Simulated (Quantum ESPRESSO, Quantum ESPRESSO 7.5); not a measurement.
# Work function and surface energy of Ca(110) against thickness

How thick must a slab of Ca(110) be?

Main program and level: Quantum ESPRESSO 7.5; plane-wave DFT, PBE, GBRV ultrasoft pseudopotentials.

**Measured values to reproduce.**

For Ca (polycrystalline sample, no single face), “Anisotropic work function of elemental crystals” (2019, arxiv:1902.07811) quotes earlier work: work function, loosely compared (polycrystalline sample, no single face) 2.87 eV.

Most raw output is cut from this account.

### Step 1. Set-up

The cell holds 8 atoms: 8 Ca. Cell: a = 5.580 Å, b = 3.946 Å, c = 28.810 Å, α = 90.0°, β = 90.0°, γ = 90.0°. It derives from Ca. Vacuum lies along c.

As a file:

```
Ca
1.0
     5.58000    0.00000    0.00000
     0.00000    3.94566    0.00000
     0.00000    0.00000   28.80980
Ca
8
Direct
  0.50000 0.50000 0.26033
  0.00000 0.00000 0.32881
  0.50000 0.50000 0.39728
  0.00000 0.00000 0.46576
  0.50000 0.50000 0.53424
  0.00000 0.00000 0.60272
  0.50000 0.50000 0.67119
  0.00000 0.00000 0.73967
```

### Step 2. The script

ASE writes the inputs, starts pw.x and reads the results. Under ESM bc1 the zero of energy of a symmetric slab is the vacuum, so the work function is minus the Fermi level.

Input file run.py:

```python
import json
import numpy as np
from ase.build import fcc110
from ase.calculators.espresso import Espresso, EspressoProfile

profile = EspressoProfile(command='mpirun -n 4 pw.x -nk 4', pseudo_dir='../pseudo')
pseudopotentials = {'Ca': 'ca_pbe_v1.uspp.F.UPF'}
system = {'ecutwfc': 40, 'ecutrho': 200, 'occupations': 'smearing', 'smearing': 'mv', 'degauss': 0.02}


def calculator(name, kpts, **extra):
    data = dict(control=dict(tprnfor=True, verbosity='high', disk_io='none'),
                system=system | extra,
                electrons=dict(conv_thr=1e-07, mixing_beta=0.4, mixing_mode='local-TF',
                               electron_maxstep=100))
    return Espresso(profile=profile, directory=name, pseudopotentials=pseudopotentials, kpts=kpts, input_data=data)


def centre(atoms):
    z = atoms.positions[:, 2]
    atoms.positions[:, 2] -= (z.max() + z.min()) / 2  # ESM wants the slab about z = 0
    return atoms


rows = []
for n in [3, 4, 5, 6, 7, 8]:
    slab = centre(fcc110('Ca', size=(1, 1, n), a=5.58, vacuum=7.5, periodic=True))
    slab.set_initial_magnetic_moments([0.0] * n)
    slab.calc = calculator(f'n{n}', (6, 8, 1), assume_isolated='esm', esm_bc='bc1')
    energy = slab.get_potential_energy()
    work = -slab.calc.get_fermi_level()
    force = slab.get_forces()[-1, 2]
    rows.append([n, energy, work, force])
    print(f'{n} layers: E = {energy:.5f} eV, work function {work:.3f} eV, force on the top atom {force:+.3f} eV/A')

n, energy = np.array(rows)[:, :2].T
slope, offset = np.polyfit(n[1:], energy[1:], 1)
area = np.linalg.norm(np.cross(*slab.cell[:2]))
gamma = offset / (2 * area) * 16.0218
print(f'bulk energy from the slope {slope:.5f} eV an atom; unrelaxed surface energy {gamma:.3f} J/m^2')
json.dump(dict(rows=rows, slope=slope, gamma=gamma), open('result.json', 'w'))
```

Launch:

```bash
OMP_NUM_THREADS=1 python run.py
```

It took 19 min on 4 MPI ranks of Arm Neoverse V2, shared host; peak memory 1.9 GiB.

This step gave:

* surface energy: 0.5301 J/m²
* work function of the thickest slab: 2.792 eV

Work function against layers:

```
layers  work function (eV)
  3.00                2.77
  4.00                2.73
  5.00                 2.8
  6.00                2.79
  7.00                2.78
  8.00                2.79
```

Force on the top atom along the normal against layers:

```
layers  force on the top atom along the normal (eV/Å)
  3.00                                         -0.206
  4.00                                         -0.143
  5.00                                         -0.106
  6.00                                         -0.126
  7.00                                         -0.132
  8.00                                         -0.119
```

The energy less the bulk line's slope by layers:

```
layers  energy less the bulk line's slope (meV)
  3.00                                     1466
  4.00                                     1453
  5.00                                     1457
  6.00                                     1467
  7.00                                     1453
  8.00                                     1454
```

### Step 3. Running the series: PBE, SSSP efficiency

Level of this step: plane-wave DFT, PBE, SSSP efficiency pseudopotentials (Quantum ESPRESSO 7.5).

run.py is the input of step 2 with these lines changed:

```diff
@@ -6,4 +6,4 @@
 profile = EspressoProfile(command='mpirun -n 4 pw.x -nk 4', pseudo_dir='../pseudo')
-pseudopotentials = {'Ca': 'ca_pbe_v1.uspp.F.UPF'}
-system = {'ecutwfc': 40, 'ecutrho': 200, 'occupations': 'smearing', 'smearing': 'mv', 'degauss': 0.02}
+pseudopotentials = {'Ca': 'Ca_pbe_v1.uspp.F.UPF'}
+system = {'ecutwfc': 45, 'ecutrho': 360, 'occupations': 'smearing', 'smearing': 'mv', 'degauss': 0.02}
```

Launch:

```bash
OMP_NUM_THREADS=1 python run.py
```

Run time: 25 min. Hardware: 4 MPI ranks; peak memory 3 GiB; 1.7 h of CPU time.

This step gave:

| Item | Value |
| --- | --- |
| work function of the thickest slab | 2.791 eV |

Table of work function by layers:

```
layers  work function (eV)
  3.00                2.77
  4.00                2.73
  5.00                 2.8
  6.00                2.79
  7.00                2.78
  8.00                2.79
```

Table of force on the top atom along the normal by layers:

```
layers  force on the top atom along the normal (eV/Å)
  3.00                                         -0.208
  4.00                                         -0.144
  5.00                                         -0.114
  6.00                                         -0.124
  7.00                                         -0.135
  8.00                                         -0.120
```

Energy less the bulk line's slope against layers:

```
layers  energy less the bulk line's slope (meV)
  3.00                                     1466
  4.00                                     1453
  5.00                                     1457
  6.00                                     1467
  7.00                                     1453
  8.00                                     1454
```

### Step 4. The script, with ecutrho = 20

One more run, with a changed input.

Level of this step: plane-wave DFT, PBE, GBRV ultrasoft pseudopotentials (Quantum ESPRESSO 7.5).

run.py is the input of step 2 with these lines changed:

```diff
@@ -7,3 +7,3 @@
 pseudopotentials = {'Ca': 'ca_pbe_v1.uspp.F.UPF'}
-system = {'ecutwfc': 40, 'ecutrho': 200, 'occupations': 'smearing', 'smearing': 'mv', 'degauss': 0.02}
+system = {'ecutwfc': 40, 'ecutrho': 20, 'occupations': 'smearing', 'smearing': 'mv', 'degauss': 0.02}
 
@@ -14,3 +14,3 @@
                 electrons=dict(conv_thr=1e-07, mixing_beta=0.4, mixing_mode='local-TF',
-                               electron_maxstep=100))
+                               electron_maxstep=60))
     return Espresso(profile=profile, directory=name, pseudopotentials=pseudopotentials, kpts=kpts, input_data=data)
@@ -25,3 +25,3 @@
 rows = []
-for n in [3, 4, 5, 6, 7, 8]:
+for n in [3, 4, 5]:
     slab = centre(fcc110('Ca', size=(1, 1, n), a=5.58, vacuum=7.5, periodic=True))
```

Launch:

```bash
OMP_NUM_THREADS=1 python run.py
```

Run time: 2 s. Hardware: 4 MPI ranks; peak memory 0.33 GiB.

The input was rejected at the start.

The fault put into the input: a density cutoff under four times the waves' (ecutrho = 20).

ecutrho can't lie under ecutwfc; four times for norm-conserving files and more for ultrasoft ones is the rule.

### Step 5. Worked from the printed numbers

γ = (E_N − N e_bulk)/(2A). The excess of the thickest slab is 1.454 eV and A = 22.017 Å²: 1.454/(2 × 22.017) × 16.02 = 0.53 J/m² (1 eV/Å² = 16.02 J/m²); the fit's intercept gives 0.53.

### Step 6. Results

| Property | Result |
| --- | --- |
| work function of the thickest slab, PBE, GBRV ultrasoft | 2.79 eV |
| unrelaxed surface energy, PBE, GBRV ultrasoft | 0.53 J/m² |
| work function of the thickest slab, PBE, SSSP efficiency | 2.79 eV |
| unrelaxed surface energy, PBE, SSSP efficiency | 0.53 J/m² |

What this shows: The thickest slab gives a work function of 2.79 eV and the series an unrelaxed surface energy of 0.53 J/m² (PBE, GBRV ultrasoft). The work function swings by 0.07 eV over 3 to 8 layers and by 0.02 eV over the last step; confined states crossing the Fermi level and the finite mesh both contribute. From 3 layers on it stays within 0.1 eV. The force on the top atom of the thickest slab points inwards (0.12 eV/Å). The slabs are cut from the bulk at the tabulated lattice constant and not relaxed; the surface energy comes from a straight line through the energies of all but the thinnest slab.

Calculation against experiment:

```
                                                                     quantity  measured        PBE, GBRV  PBE, SSSP efficiency
work function, loosely compared (polycrystalline sample, no single face) (eV)      2.87  2.79 (-0.08 eV)       2.79 (-0.08 eV)
```

Measured values from arxiv:1902.07811 (2019).

How well it matches: A polycrystal averages over faces, so this is a loose comparison.

[Logs are printed without paths, hosts, clocks, repeated set-up lines and the standing remarks that a program may print on its own settings, such as how far it seeks lower states.]

[Hosts, paths, dates, database ids (printed as entryN), source tags and the programs' standing remarks are cut or masked in the printed files.]

[Maps of the electrostatic potential energy from the unnamed code leave out the sawtooth potential of an applied field or a dipole correction, so their vacuum need not be flat; planar profiles and work functions include it.]
